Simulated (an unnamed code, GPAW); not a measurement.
**Polarisability and absorbance of two-dimensional GaS (model structure)**

Wanted: the polarisability per area and the absorbance of a GaS (model structure) sheet. The structure is a model built here, which may or may not match a known phase. The cell is first relaxed with the unnamed code.

Calculated with GPAW 26.7.0; DFT, revPBE, plane-wave PAW (GPAW data sets), scalar-relativistic, RPA, optical limit.

### 1. Starting point

The cell holds 4 atoms: 2 Ga and 2 S. Its edges and angles: a = 3.564 Å, b = 3.564 Å, c = 32.760 Å, α = 90.0°, β = 90.0°, γ = 60.0°. All Se replaced by S in a single layer of GaSe. Vacuum lies along c. The height across the vacuum is the one that the program set for its solve, not the one typed.

### 2. Relaxation

The structure was built or cut out here, so it is relaxed before any spectrum is computed.

This step: DFT, revPBE, plane-wave PAW, default files, scalar-relativistic, relaxation (unnamed code).

input.yaml reads:

```yaml
crystal:
  lattice:
    - [3.563637401, -5.8e-09, 0.0]
    - [1.7818187055, 3.0862005163, 0.0]
    - [0.0, 0.0, 20.74487116]
  atoms:
    - { symbol: Ga, position: [0.0, 0.0, 0.444567385] }
    - { symbol: Ga, position: [0.0, 0.0, 0.555432615] }
    - { symbol: S, position: [0.6666666667, 0.6666666667, 0.60798278] }
    - { symbol: S, position: [0.6666666667, 0.6666666667, 0.39201722] }
  periodic: [true, true, false]
kpoints:
  mp_grid: { grid: [7, 7, 1] }
scf:
  occupations: { method: fermi_dirac, width: 0.05 }
hamiltonian:
  xc: revpbe
output:
  forces: true
  stress: true
  write_density: true
  write_potential: true
  elf: true
  volumetric_format: npy
relax:
  f_tol: 0.02
  max_steps: 50
  cell: {}
```

The run is started by

```bash
dft run input.yaml --threads 1 --pin off --max-ram 4096MiB --backend cpu --events-out ev --progress --plain --runs-dir out
```

Numbers of over 12 decimals in the logs are rounded to 6 here.

The log of the run:

```text
Warning: crystal.periodic: the lattice vector that does not repeat stood 0.000° off the slab's normal, 20.745 Å along it as the deck builds it. The run solves the slab on a vector along the normal, 32.760 Å long, with every atom where it was (on the deck's vector they left 16.26 Å outside them, and the widest stretch free of ions among them is 2.30 Å). A fractional position that the run reports is one of the run's ce [...]
crystal.periodic: the lattice vector that does not repeat stood 0.000° off the slab's normal, 20.745 Å along it as the deck builds it. The run solves the slab on a vector along the normal, 32.760 Å long, with every atom where it was (on the deck's vector they left 16.26 Å outside them, and the widest stretch free of ions among them is 2.30 Å). A fractional position that the run reports is one of the run's cell, which [...]
Engine: dft, aarch64-unknown-linux-gnu
Pseudopotentials: kind: paw
Pseudopotential: Ga, paw, valence charge 13, recommended cutoff 420 eV (normal), Ga.paw
Pseudopotential: S, paw, valence charge 6, recommended cutoff 420 eV (normal), S.paw
Functional definition: revPBE
  parameter kappa = 1.245
  parameter beta = 0.066725
  exchange = pbe_x(kappa = kappa, mu = beta*pi^2/3)
  correlation = pbe_c(beta = beta)
Crystal: 4 atoms, lattice volume = 360.302 Å³
Basis set: ecut = 420 eV, 6955 PW (Γ), exchange–correlation on 48×48×450 points (8 copies of the dense FFT grid, shifted against one another)
Bands: 23, of which v1, the nominal top of the filled ones, is band 19 counted from 1 (18 counted from 0)
Symmetry: 12 space group operations
Space group: P-6m2 (ITA 187), of the structure as read, at distance tolerance 7.1e-5 Å
k-points: 8 of 49 (time reversal used)
Non-local potential: Ga, projectors of the file, l = 0: 2, l = 1: 2, l = 2: 3, l = 3: 1
Non-local potential: S, projectors of the file, l = 0: 2, l = 1: 2, l = 2: 2
PAW form: soft (Blöchl's): semilocal exchange-correlation on the pseudo side does not see the compensation charge
PAW frozen core: Ga, regenerated for the run's functional, and the local potential with it (the file was generated under x = pbe(κ = 0.804, μ = 0.219515), c = pbe(β = 0.066725))
PAW frozen core: S, regenerated for the run's functional, and the local potential with it (the file was generated under x = pbe(κ = 0.804, μ = 0.219515), c = pbe(β = 0.066725))
PAW one-centre angular grid: Ga, 590 points (default); XC on 64 Gauss nodes
PAW one-centre angular grid: S, 110 points (default); XC on 64 Gauss nodes
Initial density: superposition of atomic densities (neutral atoms: chi_scale 0, normalization atom), corrected by the library's trained network
Initial wavefunctions: pseudopotential atomic-orbital guess
Functional: x = revpbe(κ = 1.245, μ = 0.219515), c = pbe(β = 0.066725)
SCF iter   1: F=—  HF=-9385.617885 eV  |F-HF|=—  |Δ(HF+E_count)|=         —  Δρ=1.16e-3  dr2=3.82e-3  ethr=1.77e-3  ⟨swp⟩=10.4  Hψ=1268  notcnv=0
preconditioner: auto → Resta (q_TF=auto, 1.875 Å⁻¹)  ε∞=1.7  [insulator: Δε(μ)=2.582 eV  Ē_g=14.328 eV  σ=0.050 eV  W_gap=1.00  n_scr=18 (ndim 8)  ℏωp=12.1 eV  f_vac=0.750  D(μ)=0.00/eV (n_scr^D=0)  ε∞_Penn≈1.7  vacuum switching on, ρ_ref=1.5e-2 e/Å³]
SCF iter   2: F=—  HF=-9385.617740 eV  |F-HF|=—  |Δ(HF+E_count)|=   1.45e-4  Δρ=4.86e-4  dr2=8.19e-4  ethr=1.01e-5  ⟨swp⟩=3.5  Hψ=583  notcnv=0
SCF iter   3: F=—  HF=-9385.617992 eV  |F-HF|=—  |Δ(HF+E_count)|=   2.52e-4  Δρ=2.40e-4  dr2=1.88e-4  ethr=2.16e-6  ⟨swp⟩=2.0  Hψ=336  notcnv=0
SCF iter   4: F=—  HF=-9385.618169 eV  |F-HF|=—  |Δ(HF+E_count)|=   1.77e-4  Δρ=4.39e-5  dr2=2.18e-5  ethr=4.94e-7  ⟨swp⟩=3.6  Hψ=389  notcnv=0
SCF iter   5: F=—  HF=-9385.618152 eV  |F-HF|=—  |Δ(HF+E_count)|=   1.75e-5  Δρ=1.63e-5  dr2=1.35e-6  ethr=5.74e-8  ⟨swp⟩=3.1  Hψ=385  notcnv=0
SCF iter   6: F=—  HF=-9385.618153 eV  |F-HF|=—  |Δ(HF+E_count)|=   1.26e-6  Δρ=6.22e-6  dr2=1.04e-7  ethr=3.56e-9  ⟨swp⟩=3.0  Hψ=451  notcnv=0
SCF iter   7: F=-9385.618154 eV  HF=-9385.618154 eV  |F-HF|=3.52e-8  |Δ(HF+E_count)|=   6.08e-7  Δρ=1.10e-6  dr2=4.35e-9  ethr=2.63e-10  ⟨swp⟩=13.0  Hψ=1753  notcnv=0
SCF 1 converged in 7 iterations: F = -9385.618154 eV  dr2 = 4.35e-9
  greatest PAW one-centre occupation: 0.994 electrons in one spin orbital (limit 2), on the Ga atom at site 1 (counted from 0), in its partial waves of l = 2
relax step   1: F+E_penalty+E_count = -9385.61815375 eV  Δ(F+E_penalty+E_count) = +0.000e0 eV  max|allowed force component| = 1.231e0 eV/Å  Δτ_max = 0.0000 Å  P = +3.814 N/m  Ω = 360.302 Å³  fix = [c, alpha, beta]  reactions: c +0.000 N/m  (7 SCF iters, dr2 threshold 1.00e-7 eV, accepted)
Crystal: 4 atoms, lattice volume = 371.773 Å³
Basis set: ecut = 420 eV, 7165 PW (Γ), exchange–correlation on 48×48×450 points (8 copies of the dense FFT grid, shifted against one another)
Initial density: handed on by an earlier stage of this run
Initial wavefunctions: those handed on with the density
iter 1 solved again at ethr=5.68e-5 eV; its pass at ethr=3.10e-3 eV (dr2=2.16e-2 eV) is discarded
SCF iter   1: F=—  HF=-9385.796482 eV  |F-HF|=—  |Δ(HF+E_count)|=         —  Δρ=3.18e-3  dr2=2.25e-2  ethr=5.68e-5  ⟨swp⟩=2.1  Hψ=1433  notcnv=0
preconditioner: auto → Resta (q_TF=auto, 1.866 Å⁻¹)  ε∞=1.7  [insulator: Δε(μ)=2.556 eV  Ē_g=14.143 eV  σ=0.050 eV  W_gap=1.00  n_scr=18 (ndim 8)  ℏωp=11.9 eV  f_vac=0.748  D(μ)=0.00/eV (n_scr^D=0)  ε∞_Penn≈1.7  vacuum switching on, ρ_ref=1.5e-2 e/Å³]
SCF iter   2: F=—  HF=-9385.795451 eV  |F-HF|=—  |Δ(HF+E_count)|=   1.03e-3  Δρ=1.50e-3  dr2=4.87e-3  ethr=5.68e-5  ⟨swp⟩=2.8  Hψ=322  notcnv=0
SCF iter   3: F=—  HF=-9385.795839 eV  |F-HF|=—  |Δ(HF+E_count)|=   3.88e-4  Δρ=7.64e-4  dr2=1.57e-3  ethr=1.28e-5  ⟨swp⟩=3.1  Hψ=345  notcnv=0
SCF iter   4: F=—  HF=-9385.796008 eV  |F-HF|=—  |Δ(HF+E_count)|=   1.69e-4  Δρ=1.31e-4  dr2=6.12e-5  ethr=4.12e-6  ⟨swp⟩=3.2  Hψ=371  notcnv=0
SCF iter   5: F=—  HF=-9385.796058 eV  |F-HF|=—  |Δ(HF+E_count)|=   5.02e-5  Δρ=5.70e-5  dr2=8.41e-6  ethr=1.61e-7  ⟨swp⟩=3.1  Hψ=424  notcnv=0
SCF iter   6: F=—  HF=-9385.796063 eV  |F-HF|=—  |Δ(HF+E_count)|=   4.75e-6  Δρ=1.76e-5  dr2=9.21e-7  ethr=2.21e-8  ⟨swp⟩=2.6  Hψ=392  notcnv=0
SCF iter   7: F=-9385.796064 eV  HF=-9385.796064 eV  |F-HF|=8.92e-8  |Δ(HF+E_count)|=   1.36e-6  Δρ=3.46e-6  dr2=5.62e-8  ethr=1.05e-9  ⟨swp⟩=13.1  Hψ=1886  notcnv=0
SCF 2 converged in 7 iterations: F = -9385.796064 eV  dr2 = 5.62e-8
  greatest PAW one-centre occupation: 0.995 electrons in one spin orbital (limit 2), on the Ga atom at site 0 (counted from 0), in its partial waves of l = 2
[...]
SCF iter   5: F=—  HF=-9385.820980 eV  |F-HF|=—  |Δ(HF+E_count)|=   8.61e-5  Δρ=3.32e-5  dr2=3.06e-6  ethr=1.09e-7  ⟨swp⟩=3.1  Hψ=411  notcnv=0
SCF iter   6: F=-9385.820982 eV  HF=-9385.820982 eV  |F-HF|=3.77e-7  |Δ(HF+E_count)|=   1.68e-6  Δρ=1.15e-5  dr2=3.90e-7  ethr=1.05e-9  ⟨swp⟩=11.9  Hψ=2071  notcnv=0
SCF 3 converged in 6 iterations: F = -9385.820982 eV  dr2 = 3.90e-7
  greatest PAW one-centre occupation: 0.995 electrons in one spin orbital (limit 2), on the Ga atom at site 1 (counted from 0), in its partial waves of l = 2
relax step   3: F+E_penalty+E_count = -9385.82098250 eV  Δ(F+E_penalty+E_count) = -2.492e-2 eV  max|allowed force component| = 1.214e-1 eV/Å  Δτ_max = 0.0414 Å  P = -0.105 N/m  Ω = 382.343 Å³  energy of the carried Pulay correction = -1.139e-3 eV  fix = [c, alpha, beta]  reactions: c +0.000 N/m  (6 SCF iters, dr2 threshold 4.00e-7 eV, accepted)
[...]
relax step   4: F+E_penalty+E_count = -9385.82102334 eV  Δ(F+E_penalty+E_count) = -4.084e-5 eV  max|allowed force component| = 1.158e-1 eV/Å  Δτ_max = 0.0103 Å  P = -0.193 N/m  Ω = 380.579 Å³  energy of the carried Pulay correction = -1.050e-3 eV  fix = [c, alpha, beta]  (5 SCF iters, dr2 threshold 4.00e-7 eV, rejected (line search))
[...]
relax step   5: F+E_penalty+E_count = -9385.82187834 eV  Δ(F+E_penalty+E_count) = -8.958e-4 eV  max|allowed force component| = 2.958e-2 eV/Å  Δτ_max = 0.0052 Å  P = -0.142 N/m  Ω = 381.953 Å³  energy of the carried Pulay correction = -1.119e-3 eV  fix = [c, alpha, beta]  reactions: c +0.000 N/m  (9 SCF iters, accepted)
[...]
relax step   6: F+E_penalty+E_count = -9385.82216501 eV  Δ(F+E_penalty+E_count) = -2.867e-4 eV  max|allowed force component| = 4.022e-4 eV/Å  Δτ_max = 0.0026 Å  P = -0.012 N/m  Ω = 380.887 Å³  energy of the carried Pulay correction = -1.065e-3 eV  fix = [c, alpha, beta]  reactions: c +0.000 N/m  (5 SCF iters, dr2 threshold 5.47e-8 eV, accepted)
Basis set: ecut = 420 eV, 7405 PW (Γ), exchange–correlation on 50×50×450 points (8 copies of the dense FFT grid, shifted against one another)
Initial wavefunctions: pseudopotential atomic-orbital guess (no wavefunctions were taken with the density)
iter 1 solved again at ethr=6.33e-7 eV; its pass at ethr=3.10e-3 eV (dr2=2.40e-4 eV) is discarded
SCF iter   1: F=—  HF=-9385.808507 eV  |F-HF|=—  |Δ(HF+E_count)|=         —  Δρ=2.88e-4  dr2=1.32e-5  ethr=6.33e-7  ⟨swp⟩=4.5  Hψ=1948  notcnv=0
preconditioner: auto → Resta (q_TF=auto, 1.858 Å⁻¹)  ε∞=1.7  [insulator: Δε(μ)=2.247 eV  Ē_g=14.005 eV  σ=0.050 eV  W_gap=1.00  n_scr=18 (ndim 8)  ℏωp=11.7 eV  f_vac=0.747  D(μ)=0.00/eV (n_scr^D=0)  ε∞_Penn≈1.7  vacuum switching on, ρ_ref=1.4e-2 e/Å³]
SCF iter   2: F=—  HF=-9385.818443 eV  |F-HF|=—  |Δ(HF+E_count)|=   9.94e-3  Δρ=1.46e-4  dr2=6.91e-6  ethr=3.46e-8  ⟨swp⟩=3.2  Hψ=404  notcnv=0
SCF iter   3: F=—  HF=-9385.821768 eV  |F-HF|=—  |Δ(HF+E_count)|=   3.32e-3  Δρ=6.93e-5  dr2=1.85e-6  ethr=1.82e-8  ⟨swp⟩=4.0  Hψ=415  notcnv=0
SCF iter   4: F=—  HF=-9385.823033 eV  |F-HF|=—  |Δ(HF+E_count)|=   1.26e-3  Δρ=1.83e-5  dr2=1.40e-7  ethr=4.86e-9  ⟨swp⟩=3.8  Hψ=394  notcnv=0
SCF iter   5: F=—  HF=-9385.823191 eV  |F-HF|=—  |Δ(HF+E_count)|=   1.58e-4  Δρ=2.08e-6  dr2=9.59e-9  ethr=3.68e-10  ⟨swp⟩=3.4  Hψ=372  notcnv=0
SCF iter   6: F=—  HF=-9385.823196 eV  |F-HF|=—  |Δ(HF+E_count)|=   4.99e-6  Δρ=6.46e-7  dr2=1.26e-9  ethr=2.52e-11  ⟨swp⟩=3.4  Hψ=398  notcnv=0
SCF iter   7: F=—  HF=-9385.823196 eV  |F-HF|=—  |Δ(HF+E_count)|=   3.88e-8  Δρ=2.11e-7  dr2=2.63e-10  ethr=3.33e-12  ⟨swp⟩=2.9  Hψ=438  notcnv=0
SCF iter   8: F=-9385.823196 eV  HF=-9385.823196 eV  |F-HF|=1.28e-8  |Δ(HF+E_count)|=   6.08e-8  Δρ=6.11e-8  dr2=1.31e-11  ethr=1.00e-12  ⟨swp⟩=9.0  Hψ=1478  notcnv=0
SCF 7 converged in 8 iterations: F = -9385.823196 eV  dr2 = 1.31e-11
relax step   7: F+E_penalty+E_count = -9385.82319596 eV  Δ(F+E_penalty+E_count) = -1.031e-3 eV  max|allowed force component| = 3.304e-4 eV/Å  Δτ_max = 0.0000 Å  P = -0.013 N/m  Ω = 380.887 Å³  fix = [c, alpha, beta]  reactions: c +0.000 N/m  stress off target by 1.31e-2 N/m on what of the cell is left free  SCF on the basis re-selected at this cell (its energy is not comparable with the rows above)  (8 SCF iters)
basis re-selected at this cell: Δ(F+E_penalty+E_count) = -1.031e-3 eV, ΔP = -0.001 N/m vs the last step (what re-selecting the basis moved, of the pressure what is left beyond the Pulay correction that the steps carried, after the strain that the cell walked since its last selection, with what the two solves' SCF thresholds leave and, on support functions, any second-order correction that the steps lacked; it is no measure of the basis error at this ecutwfc). The dense FFT grid was sized anew with the basis: this SCF ran on 25×25×225 points, the steps before it on 24×24×225, so part of this shift can come from that change (see relax.cell in the input reference). [rest of the remark cut]
WARN: The output density's exchange-correlation potential varies sharply where the density is thin. Do not read a vacuum level from v_tot or v_xc, or from such a field of the output density. On a cell that repeats whose density bears no net charge and no dipole along the vacuum's axis use v_es (v_loc + v_h of the components); under efield.dipole_correction with no amplitude use v_es + v_field, which holds any externa [...]
SCF converged after 8 iterations
Free energy (F): -9385.823196 eV
Harris-Foulkes:  -9385.823196 eV  (|F-HF|=1.28e-8)
Internal energy: -9385.823196 eV  (E = F + TS)
E sigma→0 (E₀):  -9385.823196 eV
Fermi energy:    -4.967009 eV
--- Per-component energies (eV) ---
  E_band       = -605.128146
  E_kinetic    = 441.339054
  E_local      = -74079.639062  (includes V_loc(G=0)·N_el)
  E_nonlocal   = 906.867601
  E_hartree    = 36623.516052
  E_xc         = -330.872007
  E_vxc        = -287.795001  (∫ρ·V_xc dr)
  E_paw        = -5192.298390  (= ΣΔE_a)
  E_vpaw       = -832.932457  (= ΣTr[D̂ρ^β])
  E_aug_tail   = -0.000207  (compensation charges beyond the density's cutoff)
  E_ewald      = 32245.497529
  E_core_change = -0.233767  (= ΣΔE_core)
  E_smearing   = -0.000000  (= −TS)
  E_closure    = -0.000000  (closes the sum)
  Σ components = -9385.823196   (vs F -9385.823196, Δ=0.00e0)
--- Forces (eV/Å), atoms counted from 1 ---
  atom   1  Ga    -0.00000000    -0.00000000    -0.00033037
  atom   2  Ga    -0.00000000    -0.00000000     0.00033037
  atom   3  S      0.00000000     0.00000000     0.00012861
  atom   4  S      0.00000000     0.00000000    -0.00012861
  max |Σ_I F_I| component: 2.08e-17 eV/Å
--- 2D stress c σ (N/m, compression-positive) ---
       -0.013122       0.000000       0.000000
        0.000000      -0.013122       0.000000
        0.000000       0.000000       0.000000
  P = ½ c Tr σ = -0.0131 N/m
--- Band table (eV; the first three rows and the last of 8) ---
  k-point 0: bands = [... 15 lower, -7.1284, -7.0349, -7.0349, -6.2338, -3.8913, -2.7672, -0.9733, -0.9733]
  k-point 1: bands = [... 15 lower, -8.0020, -7.4053, -7.2816, -6.1409, -3.0789, -2.2687, -1.3132, -0.6517]
  k-point 2: bands = [... 15 lower, -8.3133, -7.9267, -7.7546, -6.3823, -3.2036, -2.9688, -0.7944, -0.7913]
  k-point 7: bands = [... 15 lower, -9.5650, -8.5296, -7.7516, -7.2695, -3.1614, -2.5000, -1.2449, -0.2127]
--- Relaxed structure (6 steps of the walk, 5 accepted, 1 SCFs on fresh bases) ---
  F+E_penalty+E_count = -9385.82319596 eV   max|allowed force component| = 3.304e-4 eV/Å   (the final SCF, on the basis selected at the relaxed cell)
  cell:  # Å, volume = 380.8871 Å³
    - [3.664026, -5.949765112786256e-9, 0.0]
    - [1.832013, 3.173139, 0.0]
    - [0.0, 0.0, 32.760355]
  atoms:
    - { symbol: Ga, position: [1.3877787804583273e-17, 4.6259292691637804e-17, 0.278613] }
    - { symbol: Ga, position: [1.3877787804583273e-17, 4.6259292691637804e-17, 0.354618] }
    - { symbol: S, position: [0.666667, 0.666667, 0.387605] }
    - { symbol: S, position: [0.666667, 0.666667, 0.245626] }
```

The job ended after 40 s (1 thread of Arm Neoverse V2, shared host; peak memory 0.47 GiB).

With the open boundary the program solves in a cell lengthened to 32.8 Å along the normal; volumes below are of that cell.

Step by step:

```
step  energy less that of the first step (eV)  largest force component (eV/Å)  volume (Å³)
   1                                   0.0000                          1.2315       360.30
   2                                  -0.1779                          0.3146       371.77
   3                                  -0.2028                          0.1214       382.34
   4                                  -0.2029                          0.1158       380.58
   5                                  -0.2037                          0.0296       381.95
   6                                  -0.2040                          0.0004       380.89
  7*                                  -0.2050                          0.0003       380.89
```

Relaxation steps marked * repeat the geometry before them on a plane-wave basis chosen anew for their cell, so energy and pressure can jump there. Relaxation step 4 was tried and not accepted.

Forces are held to the 12 operations that the run works with; a distortion that breaks them can't arise in this run.

```csv
cell as run,before,after,change
a (Å),3.564,3.664,+2.8 %
b (Å),3.564,3.664,+2.8 %
```

The atoms that moved most (Å, along periodic axes as changes of fractional coordinates times the final cell, across vacuum about the mean position):

```
atom     dx     dy      dz  length
 Ga1  0.000  0.000  -0.095   0.095
 Ga2  0.000  0.000   0.095   0.095
  S3  0.000  0.000   0.086   0.086
  S4  0.000  0.000  -0.086   0.086
```

The relaxed structure:

```
Ga S
1.0
     3.66403    0.00000    0.00000
     1.83201    3.17314    0.00000
     0.00000    0.00000   32.76036
Ga S
2 2
Direct
  0.00000 0.00000 0.27861
  0.00000 0.00000 0.35462
  0.66667 0.66667 0.38761
  0.66667 0.66667 0.24563
```

The relaxation ends with a largest force component of 3.3e-4 eV/Å.

(Continued in part 2 of 2.)

[Machine, clock and banner lines and Python warnings are left out of the logs.]

[Logs are printed without paths, hosts, clocks, repeated set-up lines and the standing remarks that a program may print on its own settings, such as how far it seeks lower states.]

[Hosts, paths, dates, database ids (printed as entryN), source tags and the programs' standing remarks are cut or masked in the printed files.]
